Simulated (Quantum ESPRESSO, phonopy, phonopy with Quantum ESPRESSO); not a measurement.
# Calculated records

```xyz
4
Lattice="3.093 0.000 0.000 -1.546 2.678 0.000 0.000 0.000 4.953" Properties=species:S:1:pos:R:3 pbc="T T T" subject="Grüneisen parameters and expansion of AlN (P6_3mc)" method="DFT LDA, scalar-relativistic, plane waves, GBRV ultrasoft pseudopotentials" program="Quantum ESPRESSO 7.5, phonopy with Quantum ESPRESSO 4.10.0 / 7.5 and phonopy 4.10.0" settings_of_one_run="cutoff 45 Ry, 6×6×4 k-mesh, fixed occupations, 2×2×2 supercell, supercell k mesh 3×3×2, displacement 0.02 Å" notes="The database entry behind the starting cell differs from later determinations by our own check (inner coordinate u about 0.002 short)." volume_expansion_coefficient_at_300_k="8.79 1e-6/K" isothermal_bulk_modulus_at_300_k="204.9 GPa" c_p_at_300_k="15.20 J/mol-atom/K" grueneisen_parameter_at_300_k="0.74" mean_mode_grueneisen_parameter_at_300_k="0.719"
Al    0.000    1.786   -0.004
Al    1.546    0.893    2.472
N     0.000    1.786    1.886
N     1.546    0.893    4.363
```

Measured cost of this study's runs, whether or not they are used above (LDA, AlN, cutoff 45 Ry), on shared hosts:

| program | run | atoms | k-mesh | supercell | hardware | runs | wall time |
| --- | --- | --- | --- | --- | --- | --- | --- |
| Quantum ESPRESSO's pw.x | SCF | 4 | 6×6×4 | – | 4 MPI ranks of Intel Xeon 6975P-C (Granite Rapids) | 7 | 2.4 to 3.3 s each |
| Quantum ESPRESSO's pw.x | cell relaxation | 4 | 6×6×4 | – | 4 MPI ranks of Intel Xeon 6975P-C (Granite Rapids) | 6 | 5.8 to 8.3 s each |
| Quantum ESPRESSO's ph.x | phonons by linear response | 4 | 6×6×4 | – | 4 MPI ranks of Intel Xeon 6975P-C (Granite Rapids) | 6 | 22 to 31 s each |
| Quantum ESPRESSO's pw.x | SCF | 32 in the unit cell | 3×3×2 | 2×2×2 | 1 thread of Intel Xeon 6975P-C (Granite Rapids) | 7 | 3 to 3.7 min each |

Each time is that of one step. Some steps read the files of earlier runs, which need not all be listed here.

[Logs are printed without paths, hosts, clocks, repeated set-up lines and the standing remarks that a program may print on its own settings, such as how far it seeks lower states.]

[Hosts, paths, dates, database ids (printed as entryN), source tags and the programs' standing remarks are cut or masked in the printed files.]

[A step with changed settings may run another functional than the one named; its input shows which.]
